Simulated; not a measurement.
# How Ga absorbs and reflects light, part 2 of 2

Aim: the dielectric function of Ga, and the optical constants that follow from it.

DFT, PBE, plane-wave PAW, default files, scalar-relativistic, independent-particle optical response without local fields.

So far. Step 2 (Ground state and bands): There are states at the Fermi level within the smearing, so the occupations stay smeared and the carriers get a Drude term. The cell is left with a pressure of 1.9 GPa and forces up to 0.09 eV/Å, as it stands unrelaxed at this level.

## 3. Spectrum (continued)

Re ε against photon energy:

| photon energy (eV) | E ∥ x | E ∥ y | E ∥ z |
| --- | --- | --- | --- |
| 0.5 | -274 | 3.79 | -63.6 |
| 1.0 | -79.9 | 31.4 | 12.7 |
| 1.5 | -32.9 | 26.5 | 13.2 |
| 2.0 | -14.2 | 24.1 | 3.94 |
| 2.5 | -29.9 | -22.8 | -32.8 |
| 3.0 | -19.7 | -17.1 | -20.9 |
| 3.5 | -15.2 | -15.5 | -17.0 |
| 4.0 | -12.2 | -12.2 | -12.9 |
| 4.5 | -9.78 | -10.1 | -10.5 |
| 5.0 | -7.72 | -8.34 | -8.19 |
| 5.5 | -6.23 | -6.68 | -6.57 |
| 6.0 | -5.05 | -5.31 | -5.35 |
| 6.5 | -4.16 | -4.39 | -4.42 |
| 7.0 | -3.43 | -3.71 | -3.62 |
| 7.5 | -2.78 | -3.03 | -2.93 |
| 8.0 | -2.27 | -2.48 | -2.45 |
| 8.5 | -1.87 | -2.03 | -2.03 |
| 9.0 | -1.59 | -1.71 | -1.68 |
| 9.5 | -1.31 | -1.42 | -1.37 |
| 10.0 | -1.05 | -1.18 | -1.11 |
| 10.5 | -0.801 | -0.921 | -0.866 |
| 11.0 | -0.607 | -0.734 | -0.650 |
| 11.5 | -0.435 | -0.558 | -0.480 |
| 12.0 | -0.293 | -0.382 | -0.325 |
| 12.5 | -0.157 | -0.227 | -0.177 |
| 13.0 | -0.0328 | -0.0855 | -0.0441 |
| 13.5 | 0.0803 | 0.0373 | 0.0750 |
| 14.0 | 0.192 | 0.157 | 0.188 |

Values under 1 per cm are given as 1. The absorption coefficient by photon energy:

| photon energy (eV) | E ∥ x (1/cm) | E ∥ y (1/cm) | E ∥ z (1/cm) |
| --- | --- | --- | --- |
| 0.500 | 8.6e5 | 2.2e5 | 4.2e5 |
| 1.000 | 9.4e5 | 2.8e5 | 4.7e5 |
| 1.500 | 9.4e5 | 4.8e5 | 6.1e5 |
| 2.000 | 1.1e6 | 1.1e6 | 1.3e6 |
| 2.500 | 1.5e6 | 1.4e6 | 1.6e6 |
| 3.000 | 1.4e6 | 1.4e6 | 1.5e6 |
| 3.500 | 1.4e6 | 1.5e6 | 1.5e6 |
| 4.000 | 1.4e6 | 1.5e6 | 1.5e6 |
| 4.500 | 1.4e6 | 1.5e6 | 1.5e6 |
| 5.000 | 1.4e6 | 1.5e6 | 1.5e6 |
| 5.500 | 1.4e6 | 1.5e6 | 1.5e6 |
| 6.000 | 1.4e6 | 1.4e6 | 1.4e6 |
| 6.500 | 1.4e6 | 1.4e6 | 1.4e6 |
| 7.000 | 1.3e6 | 1.4e6 | 1.4e6 |
| 7.500 | 1.3e6 | 1.3e6 | 1.3e6 |
| 8.000 | 1.2e6 | 1.3e6 | 1.3e6 |
| 8.500 | 1.2e6 | 1.2e6 | 1.2e6 |
| 9.000 | 1.2e6 | 1.2e6 | 1.2e6 |
| 9.500 | 1.1e6 | 1.2e6 | 1.1e6 |
| 10.000 | 1.0e6 | 1.1e6 | 1.1e6 |
| 10.500 | 9.6e5 | 1.0e6 | 1.0e6 |
| 11.000 | 8.8e5 | 9.7e5 | 9.1e5 |
| 11.500 | 7.8e5 | 8.9e5 | 8.2e5 |
| 12.000 | 6.7e5 | 7.7e5 | 7.1e5 |
| 12.500 | 5.3e5 | 6.3e5 | 5.6e5 |
| 13.000 | 3.5e5 | 4.6e5 | 3.7e5 |
| 13.500 | 2.0e5 | 2.9e5 | 2.2e5 |
| 14.000 | 1.4e5 | 1.8e5 | 1.5e5 |

Table of loss function −Im 1/ε at q → 0 by energy loss; read off at these points:

| energy loss (eV) | E ∥ x | E ∥ y | E ∥ z |
| --- | --- | --- | --- |
| 0.50 | 0.00136 | 0.0248 | 0.00710 |
| 1.00 | 0.00557 | 0.0158 | 0.0177 |
| 1.50 | 0.0150 | 0.0177 | 0.0211 |
| 2.00 | 0.0205 | 0.0111 | 0.0117 |
| 2.50 | 0.0155 | 0.0210 | 0.0152 |
| 3.00 | 0.0211 | 0.0284 | 0.0235 |
| 3.50 | 0.0250 | 0.0316 | 0.0258 |
| 4.00 | 0.0293 | 0.0388 | 0.0314 |
| 4.50 | 0.0317 | 0.0441 | 0.0363 |
| 5.00 | 0.0364 | 0.0489 | 0.0411 |
| 5.50 | 0.0424 | 0.0548 | 0.0488 |
| 6.00 | 0.0471 | 0.0669 | 0.0543 |
| 6.50 | 0.0547 | 0.0780 | 0.0619 |
| 7.00 | 0.0604 | 0.0860 | 0.0691 |
| 7.50 | 0.0725 | 0.0971 | 0.0853 |
| 8.00 | 0.0915 | 0.119 | 0.102 |
| 8.50 | 0.127 | 0.158 | 0.117 |
| 9.00 | 0.141 | 0.183 | 0.143 |
| 9.50 | 0.161 | 0.216 | 0.169 |
| 10.00 | 0.185 | 0.256 | 0.205 |
| 10.50 | 0.265 | 0.334 | 0.275 |
| 11.00 | 0.399 | 0.463 | 0.402 |
| 11.50 | 0.704 | 0.605 | 0.643 |
| 12.00 | 1.27 | 0.989 | 1.11 |
| 12.50 | 3.01 | 2.04 | 2.61 |
| 13.00 | 8.85 | 5.35 | 7.95 |
| 13.15 | 9.98 | 6.72 | 9.35 |
| 13.20 | 9.88 | 7.22 | 9.39 |
| 13.35 | 8.28 | 8.23 | 8.19 |
| 13.50 | 6.15 | 7.64 | 6.31 |
| 14.00 | 1.97 | 2.98 | 2.13 |

Reflectivity at normal incidence against photon energy; read off at these points:

| photon energy (eV) | E ∥ x (%) | E ∥ y (%) | E ∥ z (%) |
| --- | --- | --- | --- |
| 0.50 | 95.3 | 62.9 | 88.1 |
| 1.00 | 89.5 | 58.7 | 65.6 |
| 1.50 | 81.3 | 59.5 | 62.2 |
| 2.00 | 71.1 | 71.0 | 73.2 |
| 2.25 | 80.2 | 78.2 | 79.3 |
| 2.50 | 82.7 | 75.2 | 80.7 |
| 3.00 | 82.0 | 72.3 | 77.7 |
| 3.50 | 82.0 | 75.0 | 79.7 |
| 4.00 | 81.7 | 74.2 | 79.4 |
| 4.50 | 82.8 | 74.6 | 79.2 |
| 5.00 | 83.0 | 75.6 | 80 |
| 5.50 | 82.8 | 76.5 | 79.5 |
| 6.00 | 83.3 | 75.5 | 80.1 |
| 6.50 | 83.1 | 75.0 | 80.1 |
| 7.00 | 83.7 | 75.7 | 80.8 |
| 7.25 | 83.9 | 76.6 | 80.6 |
| 7.50 | 83.4 | 76.4 | 79.8 |
| 8.00 | 82.1 | 75.4 | 79.0 |
| 8.50 | 79.0 | 72.3 | 79.4 |
| 9.00 | 79.8 | 72.3 | 78.5 |
| 9.50 | 80.5 | 72.3 | 78.8 |
| 10.00 | 81.9 | 72.3 | 79.0 |
| 10.50 | 80.4 | 71.7 | 78.0 |
| 11.00 | 78.2 | 68.8 | 76.3 |
| 11.50 | 73.6 | 69.8 | 73.0 |
| 12.00 | 69.7 | 67.6 | 70.3 |
| 12.50 | 63.2 | 61.3 | 63.8 |
| 13.00 | 48.2 | 50.9 | 49.2 |
| 13.50 | 27.5 | 32.8 | 27.7 |
| 14.00 | 14.9 | 17.7 | 15.1 |

Optical constants at common wavelengths, from n + ik = √ε:

| wavelength (nm) | n x | k x | R (%) x | 1/α x | n y | k y | R (%) y | 1/α y |
| --- | --- | --- | --- | --- | --- | --- | --- | --- |
| 1550 | 3.08 | 11.497 | 91.7 | 11 nm | 5.69 | 2.868 | 57.0 | 43 nm |
| 800 | 2.31 | 5.920 | 79.9 | 11 nm | 6.17 | 3.179 | 59.9 | 20 nm |
| 633 | 3.88 | 5.167 | 69.2 | 9.7 nm | 7.41 | 4.890 | 68.7 | 10 nm |
| 450 | 1.30 | 5.103 | 83.5 | 7.0 nm | 2.55 | 4.965 | 72.6 | 7.2 nm |
| 405 | 1.16 | 4.515 | 81.4 | 7.1 nm | 2.24 | 4.731 | 72.7 | 6.8 nm |
| 365 | 0.92 | 4.138 | 82.4 | 7.0 nm | 1.61 | 4.376 | 75.1 | 6.6 nm |
| 193 | 0.25 | 2.086 | 83.0 | 7.4 nm | 0.41 | 2.168 | 75.3 | 7.1 nm |

A polished face would reflect 78 % of daylight and look near white (CIE x = 0.306, y = 0.331 under D65).

## 4. Results

* gap on the path: 0 eV
* main peak of the optical conductivity above 1 eV, first axis: 2.07 eV
* Drude plasma energy, first axis: 8.40 eV

In words: At this level (PBE, independent particles) Ga is a metal with a Drude plasma energy of 8.4 eV along x, 3.1 eV along y and 5.3 eV along z; it reflects 80 % at 550 nm for E ∥ x. Along x the bare Drude plasma energy is 8.4 eV; Re ε first rises through zero at 13.14 eV, higher, since interband strength adds to the carriers'. A polished face would reflect 78 % of daylight and look near white (CIE x = 0.306, y = 0.331 under D65). In the base run ε includes the program's bounded estimate of what the bands above those summed add. The carriers' damping of 0.05 eV is typed, not computed; at 0.8 eV the carriers give 10 % of Im ε along the first axis; the rest comes from the sum over bands, which at low energy also holds close bands and the noise of the mesh. The Fermi-Dirac width of 0.05 eV acts as an electron temperature of 580 K in the carriers' term.

What the underlying runs cost (PBE, Ga, 4 atoms, cutoff 420 eV), all on 4 threads of Intel Xeon at 2.50GHz (Skylake/Cascade Lake), shared host:

| run | k-mesh | dense mesh | wall time |
| --- | --- | --- | --- |
| SCF and bands | 6×6×5 | – | 5.1 s |
| SCF and optical response | 8×8×7 | 10×10×10 | 7 min |

[Hosts, paths, dates, database ids (printed as entryN), source tags and the programs' standing remarks are cut or masked in the printed files.]
